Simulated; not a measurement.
**K2S: optical spectrum from first principles**

What colour and refractive index does K2S have at this level of theory?

Main program and level: unnamed code; DFT, PBE, plane-wave PAW, default files, scalar-relativistic, independent-particle optical response without local fields.

Most raw output is cut from this account.

## Step 1: Starting point

The structure is cubic, space group Fm-3m (No. 225). Conventional cell: a = 7.391 Å, b = 7.391 Å, c = 7.391 Å, α = 90.00°, β = 90.00°, γ = 90.00°. Nearest to K lie 4 S at 3.20 Å. S has 8 K at 3.20 Å nearest. Farther neighbours and most contacts between anions are not listed.

Structure file:

```cif
data_structure
_symmetry_space_group_name_H-M 'P 1'
_symmetry_Int_Tables_number 1
_cell_length_a 5.2262
_cell_length_b 5.2262
_cell_length_c 5.2262
_cell_angle_alpha 60.000
_cell_angle_beta 60.000
_cell_angle_gamma 60.000
_cell_volume 100.94
loop_
_atom_site_label
_atom_site_type_symbol
_atom_site_fract_x
_atom_site_fract_y
_atom_site_fract_z
_atom_site_occupancy
K1 K 0.75000 0.75000 0.75000 1
K2 K 0.25000 0.25000 0.25000 1
S3 S 0.00000 0.00000 0.00000 1
```

## Step 2: Ground state and bands

The self-consistent density comes first; it also tells whether there is a gap, which decides the occupations and the need for a Drude term.

This step: DFT, PBE, plane-wave PAW, default files, scalar-relativistic, ground state.

Contents of input.yaml:

```yaml
crystal:
  lattice:
    - [0.0, 3.6955, 3.6955]
    - [3.6955, 0.0, 3.6955]
    - [3.6955, 3.6955, 0.0]
  atoms:
    - { symbol: K, position: [0.75, 0.75, 0.75] }
    - { symbol: K, position: [0.25, 0.25, 0.25] }
    - { symbol: S, position: [0.0, 0.0, 0.0] }
kpoints:
  mp_grid: { grid: [5, 5, 5] }
  band_path:
    path:
      - [[0.0, 0.0, 0.0], [0.5, 0.0, 0.5], [0.5, 0.25, 0.75], [0.375, 0.375, 0.75], [0.0, 0.0, 0.0], [0.5, 0.5, 0.5], [0.625, 0.25, 0.625], [0.5, 0.25, 0.75], [0.5, 0.5, 0.5], [0.375, 0.375, 0.75]]
      - [[0.625, 0.25, 0.625], [0.5, 0.0, 0.5]]
    npoints: 6
scf:
  occupations: { method: fermi_dirac, width: 0.05 }
  n_extra_bands: 7
hamiltonian:
  xc: pbe
  pseudopotentials: { kind: paw }
output:
  forces: true
  stress: true
  populations: true
  write_bands: true
  write_density: true
  write_potential: true
  elf: true
  volumetric_format: npy
```

On the command line:

```
$ dft run input.yaml --threads 4 --pin off --max-ram 8192MiB --backend cpu --events-out ev --progress --plain --runs-dir out
```

The job ended after 1.1 s (4 threads of Arm Neoverse V1, shared host; peak memory 0.34 GiB).

This step gave:

```
free energy                  : -3980.8543 eV
Fermi energy                 : 3.950 eV
gap by band count            : 2.406 eV
electrons                    : 24
symmetry operations          : 48
pressure                     : 0.5651 GPa
gap on the k-mesh            : 2.406 eV
volume                       : 100.9 Å³
gap on the path              : 2.396 eV
least direct gap on the path : 2.598 eV
```

There is a gap, 2.40 eV on the path, so no carriers' term is needed. The cell is left with a pressure of 0.6 GPa, as it stands unrelaxed at this level.

The electronic bands at the labelled points (eV, zero at the Fermi level; v1 is the highest filled band, c1 the lowest empty one):

```tsv
point	v4	v3	v2	v1	c1	c2	c3	c4
Γ	-10.92	-1.50	-1.50	-1.50	1.10	4.17	4.17	6.18
halfway	-10.78	-1.89	-1.40	-1.40	2.39	3.71	4.63	5.22
X	-10.67	-2.05	-1.30	-1.30	2.22	4.00	5.32	5.32
halfway	-10.67	-1.94	-1.41	-1.31	2.31	4.12	4.98	5.53
W	-10.67	-1.68	-1.68	-1.31	2.42	4.48	4.48	5.44
halfway	-10.67	-1.80	-1.56	-1.31	2.43	4.26	4.77	5.42
K	-10.67	-1.85	-1.51	-1.31	2.44	4.17	5.02	5.42
halfway	-10.77	-1.81	-1.46	-1.42	2.50	4.11	4.27	5.47
Γ	-10.92	-1.50	-1.50	-1.50	1.10	4.17	4.17	6.18
halfway	-10.81	-1.79	-1.44	-1.44	2.15	4.28	4.28	5.18
L	-10.71	-1.92	-1.37	-1.37	3.43	3.74	4.52	4.52
halfway	-10.70	-1.83	-1.50	-1.35	2.90	4.09	4.73	4.77
U	-10.67	-1.85	-1.51	-1.31	2.44	4.17	5.02	5.42
halfway	-10.67	-1.80	-1.56	-1.31	2.43	4.26	4.77	5.42
W	-10.67	-1.68	-1.68	-1.31	2.42	4.48	4.48	5.44
halfway	-10.69	-1.80	-1.53	-1.34	2.80	4.18	4.68	4.85
L	-10.71	-1.92	-1.37	-1.37	3.43	3.74	4.52	4.52
halfway	-10.70	-1.83	-1.50	-1.35	2.90	4.09	4.73	4.77
K	-10.67	-1.85	-1.51	-1.31	2.44	4.17	5.02	5.42
jump to U	-10.67	-1.85	-1.51	-1.31	2.44	4.17	5.02	5.42
halfway	-10.67	-2.00	-1.36	-1.30	2.27	4.06	5.20	5.35
X	-10.67	-2.05	-1.30	-1.30	2.22	4.00	5.32	5.32
```

Valence density in the ac plane of a cell with a along [110], b along [-110] and c along [001] of the cube at fractional y = 0.000, with atoms of K and S within 0.2 Å of it. It is the smooth field of the valence electrons, not physical close to the nuclei.

Ten even steps from '0' (0.0 e/Å³) to '9' (4.2 e/Å³), each cell a mean:
```
12100000000012122100000000122
22100000000012221000000000012
10000012100000110000122100001
00000257520000000001377310000
00000389830000000001699610000
00000389730000000001599510000
00000135310000000000244200000
00000001000000000000011000000
00000000000000000000000000000
00000000000000000000000000000
00000000000000000000000000000
00000000000000000000000000000
00000012100000000000122100000
00000257520000000001477310000
00000389830000000001699610000
00000379730000000001599510000
00000135310000000000244200000
11000001000001111000011000011
22100000000012222000000000022
02100000000012012100000000121
```

ELF in the ac plane of a cell with a along [110], b along [-110] and c along [001] of the cube at fractional y = 0.000, with atoms of K and S within 0.2 Å of it. It is the smooth field of the valence electrons, not physical close to the nuclei.

Ten even steps from '0' (0.01) to '9' (0.87), each cell a mean:
```
37985100015897359972000037994
89972023212799899841133114899
99831489741379999612698622699
88413899983147886215999951268
65105997995015663028988982036
32016998995002321038988982013
10004899984000100026999961000
00001467641000000002577520000
00000011100000000000011000000
00000000000000000000000000000
00000000000000000000000000000
00000134310000000000233200000
00002689862000000004799741000
21005999995001210027999972001
53016997995003542038988982014
76314998994036774127988971157
98622699961268997414899841489
99851257521599999721476312799
68983011003899679961011016997
16996100016996138983000048983
```

## Step 3: Spectrum

The spectrum is a sum over vertical transitions between filled and empty bands at the fixed density, so many empty bands are needed.

This step: DFT, PBE, plane-wave PAW, default files, scalar-relativistic, independent-particle optical response without local fields.

input.yaml, the sections that differ from step 2:

```yaml
kpoints:
  mp_grid: { grid: [5, 5, 5] }
scf:
  occupations: { method: fixed }
output:
  optics:
    e_range: [0, 22]
    de: 0.05
    sigma: 0.1
    nscf_kmesh: { grid: [8, 8, 8] }
    bands: { spectra_wanted_up_to: 22 }
# crystal, hamiltonian: as in step 2
```

Elapsed: 10 s, on 4 threads; peak memory 0.85 GiB.

Numbers from this step:

- electronic dielectric constant ε∞, mean over x, y and z (by symmetry where fewer were run): 3.504
- absorption onset, first axis (α over 10⁴ cm⁻¹, or the direct gap if that lies higher): 2.598 eV
- main peak of Im epsilon, first axis: 5.507 eV
- centre of weight of the strongest loss peak in the window: 9.773 eV
- photocurrent from vertical transitions in a film 500 nm thick on a perfect mirror (two passes), AM1.5G, no front reflection, all carriers collected: 4.903 mA/cm²
- least direct gap on the mesh: 2.598 eV
- bands summed: 60
- spectra valid up to: 27.50 eV
- program's estimate of the k-sum error in Im epsilon: 0.16 %
- electrons in the f-sum: 18.30

The Im ε, any direction has structure finer than the step of the table below, so its rows give means over 0.5 eV, whole bins alone (the curve runs from 0 to 22 eV). Peaks (eV: height): 4.30: 5.76, 5.50: 7.32, 8.55: 4.37, 11.90: 1.52, 18.05: 2.13, 20.85: 2.58.

Im ε, any direction against photon energy; means over each step:

```tsv
photon energy (eV)	Im ε, any direction
2.0	0
2.5	0.155
3.0	0.997
3.5	1.68
4.0	3.70
4.5	2.85
5.0	0.409
5.5	5.77
6.0	4.75
6.5	2.72
7.0	1.29
7.5	2.08
8.0	2.51
8.5	3.75
9.0	1.54
9.5	0.688
10.0	0.445
10.5	0.301
11.0	0.323
11.5	1.09
12.0	1.23
12.5	0.876
13.0	0.951
13.5	0.623
14.0	0.331
14.5	0.369
15.0	0.230
15.5	0.176
16.0	0.142
16.5	0.481
17.0	0.392
17.5	0.191
18.0	1.55
18.5	1.55
19.0	1.07
19.5	0.860
20.0	1.76
20.5	1.60
21.0	2.19
21.5	0.900
```

The Re ε, any direction by photon energy:

photon energy (eV), Re ε, any direction and a bar from the least value:
```
        0       3.50 ########################
        1       3.60 ########################
        2       3.98 ##########################
        3       4.87 ##############################
        4       4.73 #############################
        5       4.19 ###########################
        6       0.65 ##########
        7       1.28 #############
        8       1.78 ###############
        9      -1.48 
       10       0.28 ########
       11       1.24 #############
       12       0.56 ##########
       13       0.75 ###########
       14       0.76 ###########
       15       0.95 ############
       16       1.36 #############
       17       1.24 #############
       18       2.38 ##################
       19       0.89 ###########
       20       1.59 ##############
       21       0.14 ########
       22       0.80 ###########
```

The loss function −Im 1/ε at q → 0, any direction has structure finer than the step of the table below, so its rows give means over 0.5 eV, whole bins alone (the curve runs from 0 to 22 eV). Peaks (eV: height): 4.60: 0.494, 6.85: 0.864, 9.90: 1.91, 13.55: 1.08, 16.85: 0.312, 18.95: 0.562, 21.40: 1.23.

Loss function −Im 1/ε at q → 0, any direction against energy loss; means over each step:

```tsv
energy loss (eV)	loss function −Im 1/ε at q → 0, any direction
2.0	0
2.5	0.00632
3.0	0.0400
3.5	0.0548
4.0	0.0973
4.5	0.286
5.0	0.0200
5.5	0.103
6.0	0.207
6.5	0.384
7.0	0.496
7.5	0.307
8.0	0.266
8.5	0.246
9.0	0.469
9.5	1.37
10.0	1.52
10.5	0.608
11.0	0.190
11.5	0.323
12.0	0.609
12.5	0.656
13.0	0.674
13.5	0.993
14.0	0.525
14.5	0.425
15.0	0.243
15.5	0.135
16.0	0.0760
16.5	0.162
17.0	0.200
17.5	0.0416
18.0	0.225
18.5	0.356
19.0	0.526
19.5	0.246
20.0	0.336
20.5	0.392
21.0	0.447
21.5	0.890
```

Values under 1 per cm are given as 1. Absorption coefficient, any direction against photon energy:

```tsv
photon energy (eV)	absorption coefficient, any direction (1/cm)
0.00	1
1.00	1
2.00	1
3.00	69896
4.00	3.2e5
5.00	12026
6.00	9.0e5
7.00	2.8e5
8.00	6.3e5
9.00	1.2e6
10.00	3.3e5
11.00	1.3e5
12.00	8.0e5
13.00	6.6e5
14.00	2.5e5
15.00	1.8e5
16.00	90308
17.00	2.8e5
18.00	1.1e6
19.00	9.4e5
20.00	1.4e6
21.00	2.3e6
22.00	1.4e6
```

The refractive index n and extinction k by photon energy:

```tsv
photon energy (eV)	n	k
0.0	1.87	0
0.5	1.88	0
1.0	1.90	0
1.5	1.93	0
2.0	1.99	0
2.5	2.14	0.00577
3.0	2.22	0.230
3.5	2.32	0.334
4.0	2.32	0.797
4.5	1.22	1.01
5.0	2.05	0.0237
5.5	2.54	1.44
6.0	1.69	1.48
6.5	1.14	1.26
7.0	1.20	0.389
7.5	1.52	0.713
8.0	1.55	0.778
8.5	1.53	1.42
9.0	0.505	1.32
9.5	0.526	0.617
10.0	0.618	0.326
10.5	0.820	0.164
11.0	1.12	0.120
11.5	1.27	0.494
12.0	0.999	0.661
12.5	0.943	0.493
13.0	1.00	0.498
13.5	0.78	0.406
14.0	0.888	0.173
14.5	0.937	0.213
15.0	0.984	0.117
15.5	1.06	0.0842
16.0	1.17	0.0557
16.5	1.32	0.203
17.0	1.13	0.162
17.5	1.42	0.0501
18.0	1.66	0.605
18.5	1.41	0.607
19.0	1.06	0.487
19.5	1.36	0.250
20.0	1.43	0.670
20.5	1.28	0.506
21.0	1.13	1.07
21.5	0.794	0.461
22.0	1.10	0.642
```

From ε follow the optical constants at some laser and lamp lines:

```tsv
wavelength (nm)	n	k	R (%)	1/α
1064	1.91	0.000	9.7	over 1 mm
633	1.99	0.000	10.9	over 1 mm
532	2.07	0.000	12.1	over 1 mm
450	2.23	0.151	14.7	238 nm
405	2.22	0.243	14.8	133 nm
308	2.30	0.807	20.3	30 nm
248	2.05	0.024	11.8	830 nm
```

Rows near the edge hang on the gap, which this functional as a rule makes too small, and phonon-assisted absorption is left out.

Through 1 µm of it, D65 light comes out yellow (x = 0.415, y = 0.504; 76 % transmitted). A larger true gap would move the edge to shorter wavelengths and change the colour.

The f-sum over the summed bands holds 18.3 of the cell's 24 electrons outside the frozen cores, 16 of which lie in bands more than 12 eV below the Fermi level, whose transitions come at higher energies. Up to 22 eV the strength has a mean oscillator energy of 8.7 eV, well above the main peak, so higher transitions carry much of it.

## Step 4: Static response with local fields

Perturbation theory gives the static response with local fields and the functional's kernel, and it needs no empty bands.

This step: DFT, PBE, plane-wave PAW, default files, scalar-relativistic, static field response by perturbation theory with local fields.

input.yaml, the sections that differ from step 3:

```yaml
dielectric: {}
# crystal, kpoints, scf, hamiltonian: as in step 3
# output: removed
```

It took 10 s on 4 threads; peak memory 0.48 GiB.

This step gave:

```
electronic dielectric constant ε∞, mean over x, y and z (by symmetry where fewer were run) : 3.099
```

ε∞ with local fields:

```
3.10 0.00 0.00
0.00 3.10 0.00
0.00 0.00 3.10
```

Diagonal elements. Born, by row:

```tsv
atom	Z*xx (e)	Z*yy (e)	Z*zz (e)
K1	0.972	0.972	0.972
K2	0.972	0.972	0.972
S3	-1.944	-1.944	-1.944
```

Mean Born charges are K +0.97 and S -1.94, against formal valences of +1 and -2. They lie near the ionic values.

## Step 5: What came out

- gap on the path: 2.40 eV
- least direct gap on the path: 2.60 eV
- electronic dielectric constant ε∞, mean over x, y and z (by symmetry where fewer were run) (independent particles): 3.50
- absorption onset, first axis (α over 10⁴ cm⁻¹, or the direct gap if that lies higher): 2.60 eV
- main peak of Im epsilon, first axis: 5.51 eV
- centre of weight of the strongest loss peak in the window, first axis: 9.77 eV
- photocurrent from vertical transitions in a film 500 nm thick on a perfect mirror (two passes), AM1.5G, no front reflection, all carriers collected: 4.90 mA/cm²
- electronic dielectric constant ε∞, mean over x, y and z (by symmetry where fewer were run) (static response with local fields): 3.10

What this shows: At this level (PBE, independent particles) K2S has ε∞ = 3.50 (3.10 with local fields) and n = 1.89 at 1550 nm; absorption sets in near 2.6 eV, and Im ε peaks at 5.5 eV. The gap is indirect (2.40 eV), so absorption without phonons can begin only at the direct gap of 2.60 eV. Absorption passes 10⁴ cm⁻¹ from the direct gap on, 2.60 eV, inside the visible range. The strongest loss structure up to 22 eV has its centre of weight at 9.8 eV; a free-electron gas of the 18.3 electrons in the f-sum would put its plasmon at 15.8 eV. Distinct maxima of Im ε, read by a parabola through the highest points, lie at 4.29 eV (5.8), 5.51 eV (7.3), 8.53 eV (4.4) and 20.87 eV (2.6). The f-sum over the summed bands holds 18.3 of the cell's 24 electrons outside the frozen cores, 16 of which lie in bands more than 12 eV below the Fermi level, whose transitions come at higher energies. Up to 22 eV the strength has a mean oscillator energy of 8.7 eV, well above the main peak, so higher transitions carry much of it. Through 1 µm of it, D65 light comes out yellow (x = 0.415, y = 0.504; 76 % transmitted). A larger true gap would move the edge to shorter wavelengths and change the colour. With local fields and the functional's kernel the static response is 3.10 against 3.50 for independent particles (-12 %). In the base spectrum excitons and phonon-assisted transitions are missing, and so are local fields; PBE gaps are as a rule too small, which pulls the onset down and ε∞ up. In the base run ε includes the program's bounded estimate of what the bands above those summed add.

[Logs are printed without paths, hosts, clocks, repeated set-up lines and the standing remarks that a program may print on its own settings, such as how far it seeks lower states.]

[Hosts, paths, dates, database ids (printed as entryN), source tags and the programs' standing remarks are cut or masked in the printed files.]
